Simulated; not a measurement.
## Preparing SiO2 (P3_221) as a host crystal

Aim: the runs on the perfect crystal SiO2 (P3_221) that a defect calculation needs first.

Main program and level: unnamed code; plane-wave PAW DFT, PBEsol; relaxation of the defect-free supercell in its symmetry, in the first sound run; inputs show where later runs differ.

## 1. Starting point

Symmetry: P3_221, No. 154, trigonal system. Conventional cell: a = 4.948 Å, b = 4.948 Å, c = 5.441 Å, α = 90.00°, β = 90.00°, γ = 120.00°. Si has 4 O at 1.62 Å nearest. Nearest to Si lie 4 O at 1.62 Å. Nearest to O lie 2 Si at 1.62 Å. O has 2 Si at 1.62 Å nearest. Nearest to O lie 2 Si at 1.62 Å. Farther neighbours and most contacts between anions are not listed.

## 2. Defect free supercell relaxed in its symmetry

This cell, the one that will hold the defects, is built from the relaxed host. Its coarser k-points can move the atoms a little, so it is relaxed from the symmetric sites, as the reference for the test of stability.

pristine.symmetric/input.yaml reads:

```yaml
crystal:
  lattice:
    - [-2.4739933345, 4.2850821529, 5.4412392106]
    - [4.947986669, 0.0, 5.4412392106]
    - [4.947986669, 8.5701643059, 0.0]
  atoms:
    - { symbol: Si, position: [0.4018538219, 0.9314795114, 0.0342602443] }
    - { symbol: Si, position: [0.9018538219, 0.4314795114, 0.2842602443] }
    - { symbol: Si, position: [0.0, 0.0, 0.2648128447] }
    - { symbol: Si, position: [0.5, 0.5, 0.0148128447] }
    - { symbol: Si, position: [0.0981461781, 0.5685204886, 0.450926911] }
    - { symbol: Si, position: [0.5981461781, 0.0685204886, 0.200926911] }
    - { symbol: O, position: [0.067631828, 0.4801746594, 0.3327165688] }
    - { symbol: O, position: [0.567631828, 0.9801746594, 0.0827165688] }
    - { symbol: O, position: [0.0740374276, 0.8071023931, 0.3901773878] }
    - { symbol: O, position: [0.5740374276, 0.3071023931, 0.1401773878] }
    - { symbol: O, position: [0.1800404755, 0.0344326785, 0.116251178] }
    - { symbol: O, position: [0.6800404755, 0.5344326785, 0.366251178] }
    - { symbol: O, position: [0.3199595245, 0.4655673215, 0.473487755] }
    - { symbol: O, position: [0.8199595245, 0.9655673215, 0.223487755] }
    - { symbol: O, position: [0.4259625724, 0.6928976069, 0.0807472981] }
    - { symbol: O, position: [0.9259625724, 0.1928976069, 0.3307472981] }
    - { symbol: O, position: [0.432368172, 0.0198253406, 0.3566198124] }
    - { symbol: O, position: [0.932368172, 0.5198253406, 0.1066198124] }
    - { symbol: Si, position: [0.4018538219, 0.9314795114, 0.5342602443] }
    - { symbol: Si, position: [0.9018538219, 0.4314795114, 0.7842602443] }
    - { symbol: Si, position: [0.0, 0.0, 0.7648128447] }
    - { symbol: Si, position: [0.5, 0.5, 0.5148128447] }
    - { symbol: Si, position: [0.0981461781, 0.5685204886, 0.950926911] }
    - { symbol: Si, position: [0.5981461781, 0.0685204886, 0.700926911] }
    - { symbol: O, position: [0.067631828, 0.4801746594, 0.8327165688] }
    - { symbol: O, position: [0.567631828, 0.9801746594, 0.5827165688] }
    - { symbol: O, position: [0.0740374276, 0.8071023931, 0.8901773878] }
    - { symbol: O, position: [0.5740374276, 0.3071023931, 0.6401773878] }
    - { symbol: O, position: [0.1800404755, 0.0344326785, 0.6162511779] }
    - { symbol: O, position: [0.6800404755, 0.5344326785, 0.866251178] }
    - { symbol: O, position: [0.3199595245, 0.4655673215, 0.973487755] }
    - { symbol: O, position: [0.8199595245, 0.9655673215, 0.723487755] }
    - { symbol: O, position: [0.4259625724, 0.6928976069, 0.5807472981] }
    - { symbol: O, position: [0.9259625724, 0.1928976069, 0.8307472981] }
    - { symbol: O, position: [0.432368172, 0.0198253406, 0.8566198124] }
    - { symbol: O, position: [0.932368172, 0.5198253406, 0.6066198124] }
basis:
  ecutwfc: 420
  xc_grid: 2
hamiltonian:
  xc: pbesol
kpoints:
  mp_grid: { grid: [1, 1, 1] }
scf:
  occupations: { method: fermi_dirac, width: 0.01 }
  max_iter: 100
  lower_state_search: "off"
output:
  forces: true
relax:
  f_tol: 0.015
  max_steps: 60
  escape_saddle: false
checkpoint:
  write: "../pristine.symmetric.run"
  compress: false
  write_wavefunctions: false
  write_every: 100000
```

Run with:

```sh
$ dft run input.yaml --threads 4 --pin off --max-ram 9420MiB --backend cpu --events-out ev --progress --plain --runs-dir out
```

Numbers of over 12 decimals in the logs are rounded to 6 here.

The log of the run:

```text
[... repeated set-up lines and file paths are left out, and long positions are rounded to six places ...]
Engine: dft, aarch64-unknown-linux-gnu
Pseudopotentials: kind: paw
Pseudopotential: Si, paw, valence charge 4, recommended cutoff 420 eV (normal), Si.paw
Pseudopotential: O, paw, valence charge 6, recommended cutoff 420 eV (normal), O.paw
Functional definition: PBEsol
  exchange = pbesol_x
  correlation = pbesol_c
Crystal: 36 atoms, lattice volume = 461.472 Å³
Basis set: ecut = 420 eV, 8991 PW (Γ), exchange–correlation on 100×100×144 points (8 copies of the dense FFT grid, shifted against one another)
Bands: 132, of which v1, the nominal top of the filled ones, is band 96 counted from 1 (95 counted from 0)
Symmetry: 4 space group operations
Space group: P3221 (ITA 154), of the structure as read, at distance tolerance 7.7e-5 Å
k-points: 1
Non-local potential: Si, projectors of the file, l = 0: 2, l = 1: 2, l = 2: 2
Non-local potential: O, projectors of the file, l = 0: 2, l = 1: 2, l = 2: 1
PAW form: soft (Blöchl's): semilocal exchange-correlation on the pseudo side does not see the compensation charge
PAW frozen core: Si, regenerated for the run's functional, and the local potential with it (the file was generated under x = pbe(κ = 0.804, μ = 0.219515), c = pbe(β = 0.066725))
PAW frozen core: O, regenerated for the run's functional, and the local potential with it (the file was generated under x = pbe(κ = 0.804, μ = 0.219515), c = pbe(β = 0.066725))
PAW one-centre angular grid: Si, 110 points (default); XC on 64 Gauss nodes
PAW one-centre angular grid: O, 110 points (default); XC on 64 Gauss nodes
Initial density: superposition of atomic densities (neutral atoms: chi_scale 0, normalization atom), corrected by the library's trained network
Initial wavefunctions: pseudopotential atomic-orbital guess
Functional: x = pbesol(κ = 0.804, μ = 0.123457), c = pbesol(β = 0.046)
SCF iter   1: F=—  HF=-20959.326374 eV  |F-HF|=—  |Δ(HF+E_count)|=         —  Δρ=1.19e-2  dr2=4.87e-1  ethr=1.77e-3  ⟨swp⟩=6.0  Hψ=593  notcnv=0  defer=10
preconditioner: auto → Resta (q_TF=auto, 2.357 Å⁻¹)  ε∞=3.1  [insulator: Δε(μ)=5.766 eV  Ē_g=16.589 eV  σ=0.010 eV  W_gap=1.00  n_scr=102 (ndim 8)  ℏωp=24.0 eV  f_vac=0.117  D(μ)=0.00/eV (n_scr^D=0)  ε∞_Penn≈3.1]
SCF iter   2: F=—  HF=-20959.186426 eV  |F-HF|=—  |Δ(HF+E_count)|=   1.40e-1  Δρ=1.49e-3  dr2=3.81e-3  ethr=2.54e-4  ⟨swp⟩=2.0  Hψ=228  notcnv=0  defer=32
SCF iter   3: F=—  HF=-20959.188710 eV  |F-HF|=—  |Δ(HF+E_count)|=   2.28e-3  Δρ=7.52e-4  dr2=1.49e-3  ethr=1.99e-6  ⟨swp⟩=2.0  Hψ=178  notcnv=0  defer=32
SCF iter   4: F=—  HF=-20959.189482 eV  |F-HF|=—  |Δ(HF+E_count)|=   7.72e-4  Δρ=3.53e-4  dr2=3.51e-4  ethr=7.76e-7  ⟨swp⟩=3.0  Hψ=154  notcnv=0  defer=32
SCF iter   5: F=—  HF=-20959.189652 eV  |F-HF|=—  |Δ(HF+E_count)|=   1.70e-4  Δρ=8.91e-5  dr2=3.11e-5  ethr=1.83e-7  ⟨swp⟩=2.0  Hψ=149  notcnv=0  defer=32
SCF iter   6: F=-20959.189677 eV  HF=-20959.189673 eV  |F-HF|=3.49e-6  |Δ(HF+E_count)|=   2.14e-5  Δρ=1.69e-5  dr2=1.47e-6  ethr=2.93e-9  ⟨swp⟩=4.0  Hψ=400  notcnv=0
SCF 1 converged in 6 iterations: F = -20959.189677 eV  dr2 = 1.47e-6
  greatest PAW one-centre occupation: 0.860 electrons in one spin orbital (limit 2), on the O atom at site 35 (counted from 0), in its partial waves of l = 0
relax step   1: F+E_penalty+E_count = -20959.18967663 eV  Δ(F+E_penalty+E_count) = +0.000e0 eV  max|allowed force component| = 8.196e-2 eV/Å  Δτ_max = 0.0000 Å  (6 SCF iters, dr2 threshold 5.63e-6 eV, accepted)
[... the SCF cycles and remarks between the steps are left out from here to the last step ...]
relax step   2: F+E_penalty+E_count = -20959.19126014 eV  Δ(F+E_penalty+E_count) = -1.584e-3 eV  max|allowed force component| = 6.645e-2 eV/Å  Δτ_max = 0.0021 Å  (4 SCF iters, dr2 threshold 4.20e-7 eV, accepted)
relax step   3: F+E_penalty+E_count = -20959.19476246 eV  Δ(F+E_penalty+E_count) = -3.502e-3 eV  max|allowed force component| = 2.922e-2 eV/Å  Δτ_max = 0.0112 Å  (6 SCF iters, dr2 threshold 2.76e-7 eV, accepted)
relax step   4: F+E_penalty+E_count = -20959.19518708 eV  Δ(F+E_penalty+E_count) = -4.246e-4 eV  max|allowed force component| = 2.574e-2 eV/Å  Δτ_max = 0.0033 Å  (5 SCF iters, accepted)
relax step   5: F+E_penalty+E_count = -20959.19550185 eV  Δ(F+E_penalty+E_count) = -3.148e-4 eV  max|allowed force component| = 2.387e-2 eV/Å  Δτ_max = 0.0084 Å  (6 SCF iters, accepted)
relax step   6: F+E_penalty+E_count = -20959.19573094 eV  Δ(F+E_penalty+E_count) = -2.291e-4 eV  max|allowed force component| = 1.264e-2 eV/Å  Δτ_max = 0.0017 Å  (4 SCF iters, dr2 threshold 4.42e-7 eV, accepted)
iter 1 solved again at ethr=1.63e-10 eV; its pass at ethr=3.10e-3 eV (dr2=3.12e-7 eV) is discarded
SCF iter   1: F=—  HF=-20959.195967 eV  |F-HF|=—  |Δ(HF+E_count)|=         —  Δρ=9.25e-6  dr2=3.13e-7  ethr=1.63e-10  ⟨swp⟩=1.0  Hψ=312  notcnv=0  defer=32
SCF iter   2: F=—  HF=-20959.195731 eV  |F-HF|=—  |Δ(HF+E_count)|=   2.36e-4  Δρ=4.83e-6  dr2=1.16e-7  ethr=1.63e-10  ⟨swp⟩=2.0  Hψ=196  notcnv=0  defer=32
SCF iter   3: F=-20959.195731 eV  HF=-20959.195731 eV  |F-HF|=7.39e-10  |Δ(HF+E_count)|=   4.35e-8  Δρ=1.94e-6  dr2=1.46e-8  ethr=5.21e-11  ⟨swp⟩=4.0  Hψ=398  notcnv=0
SCF 7 converged in 3 iterations: F = -20959.195731 eV  dr2 = 1.46e-8
relax step   7: F+E_penalty+E_count = -20959.19573098 eV  Δ(F+E_penalty+E_count) = -4.458e-8 eV  max|allowed force component| = 1.267e-2 eV/Å  Δτ_max = 0.0000 Å  (3 SCF iters, accepted)
SCF converged after 3 iterations
Free energy (F): -20959.195731 eV
Harris-Foulkes:  -20959.195731 eV  (|F-HF|=7.39e-10)
Internal energy: -20959.195731 eV  (E = F + TS)
E sigma→0 (E₀):  -20959.195731 eV
Fermi energy:    5.067631 eV
--- Per-component energies (eV) ---
  E_band       = -861.594621
  E_kinetic    = 4810.253018
  E_local      = -11849.362383  (includes V_loc(G=0)·N_el)
  E_nonlocal   = 1451.330576
  E_hartree    = 4233.683537
  E_xc         = -2417.703283
  E_vxc        = -2822.906305  (∫ρ·V_xc dr)
  E_paw        = -9670.825225  (= ΣΔE_a)
  E_vpaw       = -918.335073  (= ΣTr[D̂ρ^β])
  E_aug_tail   = 0.062378  (compensation charges beyond the density's cutoff)
  E_ewald      = -7517.859988
  E_core_change = 1.225638  (= ΣΔE_core)
  E_smearing   = -0.000000  (= −TS)
  E_closure    = 0.000000  (closes the sum)
  Σ components = -20959.195731   (vs F -20959.195731, Δ=0.00e0)
--- Forces (eV/Å), atoms counted from 1 ---
  atom   1  Si     0.00088333     0.00016982    -0.00355036
  atom   2  Si     0.00088333     0.00016982    -0.00355036
  atom   3  Si    -0.00352232     0.00017375    -0.01266712
  atom   4  Si    -0.00352232     0.00017375    -0.01266712
  atom   5  Si     0.00625940    -0.00336670     0.00692813
  atom   6  Si     0.00625940    -0.00336670     0.00692813
  atom   7  O     -0.00074364     0.00122876    -0.00545210
  atom   8  O     -0.00074364     0.00122876    -0.00545210
  atom   9  O     -0.00425901     0.00204925    -0.00638303
  atom  10  O     -0.00425901     0.00204925    -0.00638303
  atom  11  O     -0.00098534    -0.00301375     0.00466348
  atom  12  O     -0.00098534    -0.00301375     0.00466348
  atom  13  O     -0.00091157     0.00399899     0.00469225
  atom  14  O     -0.00091157     0.00399899     0.00469225
  atom  15  O      0.00572439     0.00143282     0.01056465
  atom  16  O      0.00572439     0.00143282     0.01056465
  atom  17  O     -0.00245114    -0.00266311     0.00120812
  atom  18  O     -0.00245114    -0.00266311     0.00120812
  atom  19  Si     0.00088333     0.00016982    -0.00355036
  atom  20  Si     0.00088333     0.00016982    -0.00355036
  atom  21  Si    -0.00352232     0.00017375    -0.01266712
  atom  22  Si    -0.00352232     0.00017375    -0.01266712
  atom  23  Si     0.00625940    -0.00336670     0.00692813
  atom  24  Si     0.00625940    -0.00336670     0.00692813
  atom  25  O     -0.00074364     0.00122876    -0.00545210
  atom  26  O     -0.00074364     0.00122876    -0.00545210
  atom  27  O     -0.00425901     0.00204925    -0.00638303
  atom  28  O     -0.00425901     0.00204925    -0.00638303
  atom  29  O     -0.00098534    -0.00301375     0.00466348
  atom  30  O     -0.00098534    -0.00301375     0.00466348
  atom  31  O     -0.00091157     0.00399899     0.00469225
  atom  32  O     -0.00091157     0.00399899     0.00469225
  atom  33  O      0.00572439     0.00143282     0.01056465
  atom  34  O      0.00572439     0.00143282     0.01056465
  atom  35  O     -0.00245114    -0.00266311     0.00120812
  atom  36  O     -0.00245114    -0.00266311     0.00120812
  max |Σ_I F_I| component: 3.93e-5 eV/Å
--- Relaxed structure (7 steps of the walk, 7 accepted, 0 SCFs on fresh bases) ---
  F+E_penalty+E_count = -20959.19573098 eV   max|allowed force component| = 1.267e-2 eV/Å
  atoms:
    - { symbol: Si, position: [0.401915, 0.931656, 0.034124] }
    - { symbol: Si, position: [0.901915, 0.431656, 0.284124] }
    - { symbol: Si, position: [0.000218, -0.000543, 0.264672] }
    - { symbol: Si, position: [0.500218, 0.499457, 0.014672] }
    - { symbol: Si, position: [0.098281, 0.568720, 0.451128] }
    - { symbol: Si, position: [0.598281, 0.068720, 0.201128] }
    - { symbol: O, position: [0.067425, 0.479785, 0.333348] }
    - { symbol: O, position: [0.567425, 0.979785, 0.083348] }
    - { symbol: O, position: [0.076460, 0.807123, 0.389712] }
    - { symbol: O, position: [0.576460, 0.307123, 0.139712] }
    - { symbol: O, position: [0.179336, 0.033367, 0.115589] }
    - { symbol: O, position: [0.679336, 0.533367, 0.365589] }
    - { symbol: O, position: [0.318884, 0.464315, 0.475560] }
    - { symbol: O, position: [0.818884, 0.964315, 0.225560] }
    - { symbol: O, position: [0.425515, 0.693455, 0.079080] }
    - { symbol: O, position: [0.925515, 0.193455, 0.329080] }
    - { symbol: O, position: [0.431967, 0.022123, 0.356786] }
    - { symbol: O, position: [0.931967, 0.522123, 0.106786] }
    - { symbol: Si, position: [0.401915, 0.931656, 0.534124] }
    - { symbol: Si, position: [0.901915, 0.431656, 0.784124] }
    - { symbol: Si, position: [0.000218, -0.000543, 0.764672] }
    - { symbol: Si, position: [0.500218, 0.499457, 0.514672] }
    - { symbol: Si, position: [0.098281, 0.568720, 0.951128] }
    - { symbol: Si, position: [0.598281, 0.068720, 0.701128] }
    - { symbol: O, position: [0.067425, 0.479785, 0.833348] }
    - { symbol: O, position: [0.567425, 0.979785, 0.583348] }
    - { symbol: O, position: [0.076460, 0.807123, 0.889712] }
    - { symbol: O, position: [0.576460, 0.307123, 0.639712] }
    - { symbol: O, position: [0.179336, 0.033367, 0.615589] }
    - { symbol: O, position: [0.679336, 0.533367, 0.865589] }
    - { symbol: O, position: [0.318884, 0.464315, 0.975560] }
    - { symbol: O, position: [0.818884, 0.964315, 0.725560] }
    - { symbol: O, position: [0.425515, 0.693455, 0.579080] }
    - { symbol: O, position: [0.925515, 0.193455, 0.829080] }
    - { symbol: O, position: [0.431967, 0.022123, 0.856786] }
    - { symbol: O, position: [0.931967, 0.522123, 0.606786] }
```

Elapsed: 5.8 s, on 4 threads of Arm Neoverse V2, shared host; peak memory 0.51 GiB; 21 s of CPU time.

Relaxation path:

```
step  energy less that of the first step (eV)  largest force component (eV/Å)
   1                                   0.0000                          0.0820
   2                                  -0.0016                          0.0664
   3                                  -0.0051                          0.0292
   4                                  -0.0055                          0.0257
   5                                  -0.0058                          0.0239
   6                                  -0.0061                          0.0126
   7                                  -0.0061                          0.0127
```

The run keeps the 4 symmetry operations that it works with, so distortions that break them were not tested.

The atoms that moved most (Å):

```
atom      dx     dy      dz  length
 O13   0.007  0.013  -0.013   0.019
 O14   0.007  0.013  -0.013   0.019
 O31   0.007  0.013  -0.013   0.019
 O32   0.007  0.013  -0.013   0.019
 O28  -0.008  0.006   0.013   0.017
  O9  -0.008  0.006   0.013   0.017
 O27  -0.008  0.006   0.013   0.017
 O10  -0.008  0.006   0.013   0.017
```

The relaxed structure:

```xyz
36
Lattice="-2.4740 4.2851 5.4412 4.9480 0.0000 5.4412 4.9480 8.5702 0.0000" Properties=species:S:1:pos:R:3 pbc="T T T"
Si    3.7843    2.0147    7.2563
Si    1.3103    6.2998    7.2563
Si    1.3064    2.2692   -0.0018
Si    1.3064    2.2692    5.4395
Si    4.8030    4.2874    3.6293
Si   -0.1449    4.2874    3.6293
O     3.8566    3.1458    2.9775
O     3.8566    3.1458    8.4187
O     5.7328    3.6675    4.8078
O     0.7848    3.6675    4.8078
O     0.2934    1.7591    1.1574
O     2.7673    6.0442    6.5986
O     3.8616    5.4421    4.2616
O     3.8616    5.4421    9.7028
O     2.7698    2.5011    6.0886
O     0.2958    6.7862    6.0886
O     0.8062    4.9087    2.4708
O     0.8062    4.9087    7.9120
Si    6.2583    6.2998    7.2563
Si    3.7843   10.5849    7.2563
Si    3.7804    6.5543   -0.0018
Si    3.7804    6.5543    5.4395
Si    7.2770    8.5725    3.6293
Si    2.3291    8.5725    3.6293
O     6.3306    7.4308    2.9775
O     6.3306    7.4308    8.4187
O     8.2068    7.9526    4.8078
O     3.2588    7.9526    4.8078
O     2.7673    6.0442    1.1574
O     5.2413   10.3292    6.5986
O     6.3356    9.7272    4.2616
O     6.3356    9.7272    9.7028
O     5.2438    6.7862    6.0886
O     2.7698   11.0713    6.0886
O     3.2801    9.1938    2.4708
O     3.2801    9.1938    7.9120
```

From the first step to the last the energy fell by 0.006 eV, and the largest move was 0.019 Å (O13 and 3 other atoms alike).

(Continued in part 2 of 2.)

[Logs are printed without paths, hosts, clocks, repeated set-up lines and the standing remarks that a program may print on its own settings, such as how far it seeks lower states.]

[Hosts, paths, dates, database ids (printed as entryN), source tags and the programs' standing remarks are cut or masked in the printed files.]

[Runs of the host that timed out are not shown.]

[For some hosts the program warned that the k-mesh of the response run may be too coarse for force constants and the static dielectric constant; such warnings are not always shown.]
